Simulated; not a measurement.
# CaZnSi2O6 (C2/c): the host for defect calculations

Before any defect goes in: CaZnSi2O6 (C2/c) at rest, and how it screens a charge.

Main program and level: unnamed code; plane-wave PAW DFT, PBEsol; relaxation of the host's cell and atoms; PAW set soft_1, in the first sound run; inputs show where later runs differ.

### Step 1. The starting structure

It takes space group C2/c (No. 15, monoclinic). Conventional cell: a = 9.964 Å, b = 9.098 Å, c = 5.325 Å, α = 90.00°, β = 106.32°, γ = 90.00°. Nearest to Ca lie 8 O at 2.34 to 2.82 Å. Nearest to Zn lie 6 O at 2.09 to 2.21 Å. Nearest to Si lie 4 O at 1.61 to 1.70 Å. Nearest to O lie 2 Si at 1.68 to 1.70 Å and 2 Ca at 2.64 to 2.82 Å. O has 1 Si at 1.61 Å and 1 Zn at 2.10 Å and 1 Ca at 2.34 Å nearest. Nearest to O lie 1 Si at 1.62 Å and 2 Zn at 2.09 to 2.21 Å and 1 Ca at 2.37 Å. Farther neighbours and most contacts between anions are not listed.

### Step 2. Host cell relaxation

Lattice and positions are set free, within the symmetry that the program keeps.

cell/input.yaml

```yaml
crystal:
  lattice:
    - [4.982128, -4.549139, 0.0]
    - [4.982128, 4.549139, 0.0]
    - [-1.496347, 0.0, 5.110161]
  atoms:
    - { symbol: Ca, position: [0.297282, 0.702718, 0.75] }
    - { symbol: Ca, position: [0.702718, 0.297282, 0.25] }
    - { symbol: Zn, position: [0.903997, 0.096003, 0.75] }
    - { symbol: Zn, position: [0.096003, 0.903997, 0.25] }
    - { symbol: Si, position: [0.194096, 0.378358, 0.230662] }
    - { symbol: Si, position: [0.621642, 0.805904, 0.269338] }
    - { symbol: Si, position: [0.805904, 0.621642, 0.769338] }
    - { symbol: Si, position: [0.378358, 0.194096, 0.730662] }
    - { symbol: O, position: [0.331371, 0.366345, 0.997143] }
    - { symbol: O, position: [0.633655, 0.668629, 0.502857] }
    - { symbol: O, position: [0.668629, 0.633655, 0.002857] }
    - { symbol: O, position: [0.366345, 0.331371, 0.497143] }
    - { symbol: O, position: [0.114298, 0.608218, 0.323373] }
    - { symbol: O, position: [0.391782, 0.885702, 0.176627] }
    - { symbol: O, position: [0.885702, 0.391782, 0.676627] }
    - { symbol: O, position: [0.608218, 0.114298, 0.823373] }
    - { symbol: O, position: [0.205875, 0.026886, 0.643868] }
    - { symbol: O, position: [0.973114, 0.794125, 0.856132] }
    - { symbol: O, position: [0.794125, 0.973114, 0.356132] }
    - { symbol: O, position: [0.026886, 0.205875, 0.143868] }
basis:
  ecutwfc: 420
  xc_grid: 2
hamiltonian:
  xc: pbesol
  pseudopotentials: { kind: paw, paw: { folder: soft_1 }, xc_functional: pbe }
kpoints:
  mp_grid: { grid: [4, 4, 6] }
scf:
  occupations: { method: fixed }
  max_iter: 100
relax:
  f_tol: 0.005
  max_steps: 60
  cell: {}
output:
  forces: true
  stress: true
checkpoint:
  write: "../cell.run"
  compress: false
  write_wavefunctions: false
  write_every: 100000
```

On the command line:

```
$ dft run input.yaml --threads 4 --pin off --max-ram 15073MiB --backend cpu --events-out ev --progress --plain --runs-dir out
```

Numbers of over 12 decimals in the logs are rounded to 6 here.

Log:

```text
[... repeated set-up lines and file paths are left out, and long positions are rounded to six places ...]
Engine: dft, aarch64-unknown-linux-gnu
Pseudopotentials: kind: paw
Pseudopotential: Ca, paw, valence charge 10, recommended cutoff 420 eV (normal), soft_1/Ca.paw
Pseudopotential: Zn, paw, valence charge 12, recommended cutoff 420 eV (normal), soft_1/Zn.paw
Pseudopotential: Si, paw, valence charge 4, recommended cutoff 420 eV (normal), soft_1/Si.paw
Pseudopotential: O, paw, valence charge 6, recommended cutoff 420 eV (normal), soft_1/O.paw
Functional definition: PBEsol
  exchange = pbesol_x
  correlation = pbesol_c
Crystal: 20 atoms, lattice volume = 231.637 Å³
Basis set: ecut = 420 eV, 4541 PW (Γ), exchange–correlation on 96×96×72 points (8 copies of the dense FFT grid, shifted against one another)
Bands: 86, of which v1, the nominal top of the filled ones, is band 66 counted from 1 (65 counted from 0)
Symmetry: 4 space group operations
Space group: C2/c (ITA 15), of the structure as read, at distance tolerance 6.1e-5 Å
k-points: 34 of 96
Non-local potential: Ca, projectors of the file, l = 0: 3, l = 1: 2, l = 2: 2
Non-local potential: Zn, projectors of the file, l = 0: 2, l = 1: 2, l = 2: 3, l = 3: 1
Non-local potential: Si, projectors of the file, l = 0: 2, l = 1: 2, l = 2: 1
Non-local potential: O, projectors of the file, l = 0: 2, l = 1: 2, l = 2: 1
PAW form: soft (Blöchl's): semilocal exchange-correlation on the pseudo side does not see the compensation charge
PAW frozen core: Ca, regenerated for the run's functional, and the local potential with it (the file was generated under x = pbe(κ = 0.804, μ = 0.219515), c = pbe(β = 0.066725))
PAW frozen core: Zn, regenerated for the run's functional, and the local potential with it (the file was generated under x = pbe(κ = 0.804, μ = 0.219515), c = pbe(β = 0.066725))
PAW frozen core: Si, regenerated for the run's functional, and the local potential with it (the file was generated under x = pbe(κ = 0.804, μ = 0.219515), c = pbe(β = 0.066725))
PAW frozen core: O, regenerated for the run's functional, and the local potential with it (the file was generated under x = pbe(κ = 0.804, μ = 0.219515), c = pbe(β = 0.066725))
PAW one-centre angular grid: Ca, 110 points (default); XC on 64 Gauss nodes
PAW one-centre angular grid: Zn, 590 points (default); XC on 64 Gauss nodes
PAW one-centre angular grid: Si, 110 points (default); XC on 64 Gauss nodes
PAW one-centre angular grid: O, 110 points (default); XC on 64 Gauss nodes
Initial density: superposition of atomic densities (chi_scale 0.1, normalization cell, long waves kept (reshape's long-wave potential 0.12 eV rms))
Initial wavefunctions: pseudopotential atomic-orbital guess
Functional: x = pbesol(κ = 0.804, μ = 0.123457), c = pbesol(β = 0.046)
SCF iter   1: F=—  HF=-19397.275457 eV  |F-HF|=—  |Δ(HF+E_count)|=         —  Δρ=9.91e-2  dr2=2.57e1  ethr=3.10e-3  ⟨swp⟩=7.9  Hψ=11653  notcnv=0  defer=532
preconditioner: auto → Resta (q_TF=auto, 2.484 Å⁻¹)  ε∞=4.2  [insulator: Δε(μ)=4.106 eV  Ē_g=15.461 eV  n_scr=62 (ndim 8)  ℏωp=27.6 eV  f_vac=0.000  ε∞_Penn≈4.2]
SCF iter   2: F=—  HF=-19390.082144 eV  |F-HF|=—  |Δ(HF+E_count)|=    7.19e0  Δρ=3.85e-2  dr2=4.87e0  ethr=3.10e-3  ⟨swp⟩=4.9  Hψ=6506  notcnv=0  defer=512
SCF iter   3: F=—  HF=-19388.656481 eV  |F-HF|=—  |Δ(HF+E_count)|=    1.43e0  Δρ=1.90e-2  dr2=8.28e-1  ethr=3.10e-3  ⟨swp⟩=4.5  Hψ=6134  notcnv=0  defer=332
automatic band count: iteration 3 solves 80 bands in place of 86: the levels show a gap, and the empty bands left out lie too high to hold charge; the band table lists the bands solved (type scf.n_extra_bands for more)
SCF iter   4: F=—  HF=-19388.428862 eV  |F-HF|=—  |Δ(HF+E_count)|=   2.28e-1  Δρ=8.56e-3  dr2=1.18e-1  ethr=6.27e-4  ⟨swp⟩=4.0  Hψ=4882  notcnv=0  defer=394
SCF iter   5: F=—  HF=-19388.427653 eV  |F-HF|=—  |Δ(HF+E_count)|=   1.21e-3  Δρ=2.90e-3  dr2=1.48e-2  ethr=8.91e-5  ⟨swp⟩=3.3  Hψ=4597  notcnv=0  defer=408
SCF iter   6: F=—  HF=-19388.426940 eV  |F-HF|=—  |Δ(HF+E_count)|=   7.13e-4  Δρ=1.05e-3  dr2=2.24e-3  ethr=1.12e-5  ⟨swp⟩=3.7  Hψ=4546  notcnv=0  defer=408
SCF iter   7: F=—  HF=-19388.427191 eV  |F-HF|=—  |Δ(HF+E_count)|=   2.50e-4  Δρ=4.32e-4  dr2=3.42e-4  ethr=1.70e-6  ⟨swp⟩=2.3  Hψ=4257  notcnv=0  defer=408
SCF iter   8: F=—  HF=-19388.427438 eV  |F-HF|=—  |Δ(HF+E_count)|=   2.48e-4  Δρ=2.63e-4  dr2=1.19e-4  ethr=2.59e-7  ⟨swp⟩=2.0  Hψ=4667  notcnv=0  defer=408
SCF iter   9: F=—  HF=-19388.427430 eV  |F-HF|=—  |Δ(HF+E_count)|=   8.45e-6  Δρ=4.58e-5  dr2=3.61e-6  ethr=9.01e-8  ⟨swp⟩=2.0  Hψ=4502  notcnv=0  defer=406
SCF iter  10: F=—  HF=-19388.427337 eV  |F-HF|=—  |Δ(HF+E_count)|=   9.25e-5  Δρ=2.81e-5  dr2=1.16e-6  ethr=2.73e-9  ⟨swp⟩=2.0  Hψ=4583  notcnv=0  defer=383
SCF iter  11: F=—  HF=-19388.427337 eV  |F-HF|=—  |Δ(HF+E_count)|=   2.93e-7  Δρ=1.88e-5  dr2=5.70e-7  ethr=8.79e-10  ⟨swp⟩=2.0  Hψ=4367  notcnv=0  defer=383
SCF iter  12: F=-19388.427337 eV  HF=-19388.427337 eV  |F-HF|=2.86e-8  |Δ(HF+E_count)|=   6.14e-8  Δρ=6.57e-6  dr2=4.71e-8  ethr=7.58e-11  ⟨swp⟩=3.0  Hψ=11488  notcnv=0
SCF 1 converged in 12 iterations: F = -19388.427337 eV  dr2 = 4.71e-8
  greatest PAW one-centre occupation: 0.995 electrons in one spin orbital (limit 2), on the Ca atom at site 1 (counted from 0), in its partial waves of l = 0
relax step   1: F+E_penalty+E_count = -19388.42733732 eV  Δ(F+E_penalty+E_count) = +0.000e0 eV  max|allowed force component| = 1.038e-1 eV/Å  Δτ_max = 0.0000 Å  P = -4.926 GPa  Ω = 231.637 Å³  (12 SCF iters, dr2 threshold 1.00e-7 eV, accepted)
[... the SCF cycles and remarks between the steps are left out from here to the last step ...]
relax step   2: F+E_penalty+E_count = -19388.57312164 eV  Δ(F+E_penalty+E_count) = -1.458e-1 eV  max|allowed force component| = 1.023e-1 eV/Å  Δτ_max = 0.0281 Å  P = -1.575 GPa  Ω = 224.822 Å³  energy of the carried Pulay correction = +1.825e-2 eV  (7 SCF iters, dr2 threshold 2.00e-6 eV, accepted)
relax step   3: F+E_penalty+E_count = -19388.59585119 eV  Δ(F+E_penalty+E_count) = -2.273e-2 eV  max|allowed force component| = 5.104e-2 eV/Å  Δτ_max = 0.0137 Å  P = +0.039 GPa  Ω = 222.186 Å³  energy of the carried Pulay correction = +2.546e-2 eV  (6 SCF iters, dr2 threshold 2.00e-6 eV, accepted)
relax step   4: F+E_penalty+E_count = -19388.59669918 eV  Δ(F+E_penalty+E_count) = -8.480e-4 eV  max|allowed force component| = 3.912e-2 eV/Å  Δτ_max = 0.0032 Å  P = +0.063 GPa  Ω = 222.172 Å³  energy of the carried Pulay correction = +2.549e-2 eV  (5 SCF iters, dr2 threshold 1.63e-7 eV, accepted)
relax step   5: F+E_penalty+E_count = -19388.59711872 eV  Δ(F+E_penalty+E_count) = -4.195e-4 eV  max|allowed force component| = 1.835e-2 eV/Å  Δτ_max = 0.0031 Å  P = +0.033 GPa  Ω = 222.139 Å³  energy of the carried Pulay correction = +2.558e-2 eV  (5 SCF iters, dr2 threshold 9.57e-8 eV, accepted)
relax step   6: F+E_penalty+E_count = -19388.59733604 eV  Δ(F+E_penalty+E_count) = -2.173e-4 eV  max|allowed force component| = 7.776e-3 eV/Å  Δτ_max = 0.0013 Å  P = +0.012 GPa  Ω = 222.094 Å³  energy of the carried Pulay correction = +2.571e-2 eV  (6 SCF iters, dr2 threshold 2.10e-8 eV, accepted)
relax step   7: F+E_penalty+E_count = -19388.59748746 eV  Δ(F+E_penalty+E_count) = -1.514e-4 eV  max|allowed force component| = 6.275e-3 eV/Å  Δτ_max = 0.0037 Å  P = +0.011 GPa  Ω = 222.060 Å³  energy of the carried Pulay correction = +2.580e-2 eV  (7 SCF iters, dr2 threshold 3.78e-9 eV, accepted)
relax step   8: F+E_penalty+E_count = -19388.59759275 eV  Δ(F+E_penalty+E_count) = -1.053e-4 eV  max|allowed force component| = 2.408e-3 eV/Å  Δτ_max = 0.0023 Å  P = +0.000 GPa  Ω = 222.029 Å³  energy of the carried Pulay correction = +2.589e-2 eV  (7 SCF iters, dr2 threshold 2.46e-9 eV, accepted)
relax step   9: F+E_penalty+E_count = -19388.57709888 eV  Δ(F+E_penalty+E_count) = +2.049e-2 eV  max|allowed force component| = 2.395e-3 eV/Å  Δτ_max = 0.0000 Å  P = -0.160 GPa  Ω = 222.029 Å³  stress off target by 1.73e-1 GPa  SCF on the basis re-selected at this cell (its energy is not comparable with the rows above)  (8 SCF iters)
relax step  10: F+E_penalty+E_count = -19388.57819477 eV  Δ(F+E_penalty+E_count) = -1.096e-3 eV  max|allowed force component| = 6.176e-3 eV/Å  Δτ_max = 0.0037 Å  P = -0.014 GPa  Ω = 221.687 Å³  energy of the carried Pulay correction = +9.461e-4 eV  (6 SCF iters, dr2 threshold 7.52e-8 eV, accepted)
relax step  11: F+E_penalty+E_count = -19388.57823158 eV  Δ(F+E_penalty+E_count) = -3.681e-5 eV  max|allowed force component| = 4.340e-3 eV/Å  Δτ_max = 0.0008 Å  P = +0.021 GPa  Ω = 221.681 Å³  energy of the carried Pulay correction = +9.642e-4 eV  (6 SCF iters, dr2 threshold 6.84e-9 eV, accepted)
iter 1 solved again at ethr=1.70e-7 eV; its pass at ethr=3.10e-3 eV (dr2=2.24e-4 eV) is discarded
SCF iter   1: F=—  HF=-19388.577388 eV  |F-HF|=—  |Δ(HF+E_count)|=         —  Δρ=1.18e-5  dr2=5.19e-8  ethr=1.70e-7  ⟨swp⟩=4.0  Hψ=19980  notcnv=0  defer=612
eigensolver tolerance schedule: the retry pair's looser diagonalisation over-reported the residual by 4318.29 of it (diagonalisation noise at 0.31 of the residual, at the tolerance the schedule requests for it); [...]
SCF iter   2: F=—  HF=-19388.577341 eV  |F-HF|=—  |Δ(HF+E_count)|=   4.64e-5  Δρ=6.74e-6  dr2=2.97e-8  ethr=3.93e-11  ⟨swp⟩=3.1  Hψ=6151  notcnv=0  defer=608
SCF iter   3: F=—  HF=-19388.577341 eV  |F-HF|=—  |Δ(HF+E_count)|=   1.12e-8  Δρ=2.28e-6  dr2=1.96e-9  ethr=2.25e-11  ⟨swp⟩=2.1  Hψ=3925  notcnv=0  defer=608
SCF iter   4: F=—  HF=-19388.577341 eV  |F-HF|=—  |Δ(HF+E_count)|=   1.24e-9  Δρ=4.40e-7  dr2=2.52e-10  ethr=1.48e-12  ⟨swp⟩=2.0  Hψ=4091  notcnv=0  defer=608
SCF iter   5: F=-19388.577341 eV  HF=-19388.577341 eV  |F-HF|=3.64e-11  |Δ(HF+E_count)|=  5.09e-11  Δρ=1.75e-7  dr2=2.60e-11  ethr=1.00e-12  ⟨swp⟩=4.1  Hψ=9067  notcnv=0
SCF 12 converged in 5 iterations: F = -19388.577341 eV  dr2 = 2.60e-11
relax step  12: F+E_penalty+E_count = -19388.57734126 eV  Δ(F+E_penalty+E_count) = +8.903e-4 eV  max|allowed force component| = 4.329e-3 eV/Å  Δτ_max = 0.0000 Å  P = +0.017 GPa  Ω = 221.681 Å³  stress off target by 3.19e-2 GPa  SCF on the basis re-selected at this cell (its energy is not comparable with the rows above)  (5 SCF iters)
basis re-selected at this cell: Δ(F+E_penalty+E_count) = +8.903e-4 eV, ΔP = -0.004 GPa vs the last step (what re-selecting the basis moved, of the pressure what is left beyond the Pulay correction that the steps carried, after the strain that the cell walked [...]
SCF converged after 5 iterations
Free energy (F): -19388.577341 eV
Harris-Foulkes:  -19388.577341 eV  (|F-HF|=3.64e-11)
Internal energy: -19388.577341 eV  (E = F + TS)
E sigma→0 (E₀):  -19388.577341 eV
Fermi energy:    6.607421 eV
--- Per-component energies (eV) ---
  E_band       = -234.056306
  E_kinetic    = 3028.059766
  E_local      = -9894.379597  (includes V_loc(G=0)·N_el)
  E_nonlocal   = 2560.032945
  E_hartree    = 3657.076053
  E_xc         = -1490.023433
  E_vxc        = -1711.155193  (∫ρ·V_xc dr)
  E_paw        = -9296.589731  (= ΣΔE_a)
  E_vpaw       = -1530.775139  (= ΣTr[D̂ρ^β])
  E_aug_tail   = 0.008975  (compensation charges beyond the density's cutoff)
  E_ewald      = -7955.144317
  E_core_change = 2.381998  (= ΣΔE_core)
  E_smearing   = -0.000000  (= −TS)
  E_closure    = -0.000000  (closes the sum)
  Σ components = -19388.577341   (vs F -19388.577341, Δ=0.00e0)
--- Forces (eV/Å), atoms counted from 1 ---
  atom   1  Ca     0.00000000    -0.00432850    -0.00000000
  atom   2  Ca     0.00000000     0.00432850     0.00000000
  atom   3  Zn     0.00000000     0.00079524     0.00000000
  atom   4  Zn     0.00000000    -0.00079524    -0.00000000
  atom   5  Si    -0.00017342     0.00031293     0.00066072
  atom   6  Si     0.00017342     0.00031293    -0.00066072
  atom   7  Si     0.00017342    -0.00031293    -0.00066072
  atom   8  Si    -0.00017342    -0.00031293     0.00066072
  atom   9  O      0.00199919     0.00044439    -0.00047072
  atom  10  O     -0.00199919     0.00044439     0.00047072
  atom  11  O     -0.00199919    -0.00044439     0.00047072
  atom  12  O      0.00199919    -0.00044439    -0.00047072
  atom  13  O      0.00047644     0.00222103    -0.00045659
  atom  14  O     -0.00047644     0.00222103     0.00045659
  atom  15  O     -0.00047644    -0.00222103     0.00045659
  atom  16  O      0.00047644    -0.00222103    -0.00045659
  atom  17  O     -0.00176937    -0.00007797    -0.00146100
  atom  18  O      0.00176937    -0.00007797     0.00146100
  atom  19  O      0.00176937     0.00007797     0.00146100
  atom  20  O     -0.00176937     0.00007797    -0.00146100
  max |Σ_I F_I| component: 8.67e-19 eV/Å
--- Stress (GPa, compression-positive) ---
        0.006587       0.000000      -0.005129
        0.000000       0.013846      -0.000000
       -0.005125      -0.000000       0.030818
  P = ⅓ Tr σ = 0.0171 GPa (0.171 kbar)
--- Relaxed structure (10 steps of the walk, 10 accepted, 2 SCFs on fresh bases) ---
  F+E_penalty+E_count = -19388.57734126 eV   max|allowed force component| = 4.329e-3 eV/Å   (the final SCF, on the basis selected at the relaxed cell)
  cell:  # Å, volume = 221.6810 Å³
    - [4.911851, -4.464023, 0.00995649]
    - [4.911851, 4.464023, 0.00995649]
    - [-1.465027, 0, 5.052098]
  atoms:
    - { symbol: Ca, position: [0.298995, 0.701005, 0.75] }
    - { symbol: Ca, position: [0.701005, 0.298995, 0.25] }
    - { symbol: Zn, position: [0.905608, 0.094392, 0.75] }
    - { symbol: Zn, position: [0.094392, 0.905608, 0.25] }
    - { symbol: Si, position: [0.192993, 0.379658, 0.230233] }
    - { symbol: Si, position: [0.620342, 0.807007, 0.269767] }
    - { symbol: Si, position: [0.807007, 0.620342, 0.769767] }
    - { symbol: Si, position: [0.379658, 0.192993, 0.730233] }
    - { symbol: O, position: [0.331884, 0.370358, 0.995375] }
    - { symbol: O, position: [0.629642, 0.668116, 0.504625] }
    - { symbol: O, position: [0.668116, 0.629642, 0.004625] }
    - { symbol: O, position: [0.370358, 0.331884, 0.495375] }
    - { symbol: O, position: [0.109898, 0.611392, 0.325223] }
    - { symbol: O, position: [0.388608, 0.890102, 0.174777] }
    - { symbol: O, position: [0.890102, 0.388608, 0.674777] }
    - { symbol: O, position: [0.611392, 0.109898, 0.825223] }
    - { symbol: O, position: [0.204906, 0.025813, 0.643719] }
    - { symbol: O, position: [0.974187, 0.795094, 0.856281] }
    - { symbol: O, position: [0.795094, 0.974187, 0.356281] }
    - { symbol: O, position: [0.025813, 0.204906, 0.143719] }
```

Wall time 1.7 min (4 threads of Arm Neoverse V2, shared host); peak memory 1 GiB; 6.6 min of CPU time.

Step by step:

| step | energy less that of the first step (eV) | largest force component (eV/Å) | pressure (GPa) | volume (Å³) |
| --- | --- | --- | --- | --- |
| 1 | 0.0000 | 0.1038 | -4.93 | 231.64 |
| 2 | -0.1458 | 0.1023 | -1.58 | 224.82 |
| 3 | -0.1685 | 0.0510 | 0.04 | 222.19 |
| 4 | -0.1694 | 0.0391 | 0.06 | 222.17 |
| 5 | -0.1698 | 0.0183 | 0.03 | 222.14 |
| 6 | -0.1700 | 0.0078 | 0.01 | 222.09 |
| 7 | -0.1701 | 0.0063 | 0.01 | 222.06 |
| 8 | -0.1703 | 0.0024 | 0.00 | 222.03 |
| 9 | -0.1498 | 0.0024 | -0.16 | 222.03 |
| 10 | -0.1509 | 0.0062 | -0.01 | 221.69 |
| 11 | -0.1509 | 0.0043 | 0.02 | 221.68 |
| 12* | -0.1500 | 0.0043 | 0.02 | 221.68 |

Relaxation steps marked * repeat the geometry before them on a plane-wave basis chosen anew for their cell, so energy and pressure can jump there. The log counts 2 steps on a newly chosen plane-wave basis, not all of them marked here; energy and pressure can jump at such steps.

The run keeps the 4 symmetry operations that it works with, so distortions that break them were not tested.

| cell as run | before | after | change |
| --- | --- | --- | --- |
| a (Å) | 6.747 | 6.637 | -1.6 % |
| b (Å) | 6.747 | 6.637 | -1.6 % |
| c (Å) | 5.325 | 5.260 | -1.2 % |
| α (°) | 101.98 | 101.81 | -0.2 % |
| β (°) | 101.98 | 101.81 | -0.2 % |
| γ (°) | 84.80 | 84.53 | -0.3 % |
| volume (Å³/atom) | 11.58 | 11.08 | -4.3 % |

The atoms that moved most (Å, as changes of fractional coordinates times the final cell):

| atom | dx | dy | dz | length |
| --- | --- | --- | --- | --- |
| O15 | 0.009 | -0.034 | -0.009 | 0.036 |
| O13 | -0.009 | 0.034 | 0.009 | 0.036 |
| O14 | 0.009 | 0.034 | -0.009 | 0.036 |
| O16 | -0.009 | -0.034 | 0.009 | 0.036 |
| O12 | 0.025 | -0.016 | -0.009 | 0.031 |
| O9 | 0.025 | 0.016 | -0.009 | 0.031 |
| O11 | -0.025 | -0.016 | 0.009 | 0.031 |
| O10 | -0.025 | 0.016 | 0.009 | 0.031 |

Numbers from this step:

```yaml
pressure: 0.01708 GPa
```

The relaxation ends with a largest force component of 0.0043 eV/Å and a pressure of 0.02 GPa.

[end of part 1 of 4]

[Logs are printed without paths, hosts, clocks, repeated set-up lines and the standing remarks that a program may print on its own settings, such as how far it seeks lower states.]

[Hosts, paths, dates, database ids (printed as entryN), source tags and the programs' standing remarks are cut or masked in the printed files.]

[Runs of the host that timed out are not shown.]

[For some hosts the program warned that the k-mesh of the response run may be too coarse for force constants and the static dielectric constant; such warnings are not always shown.]
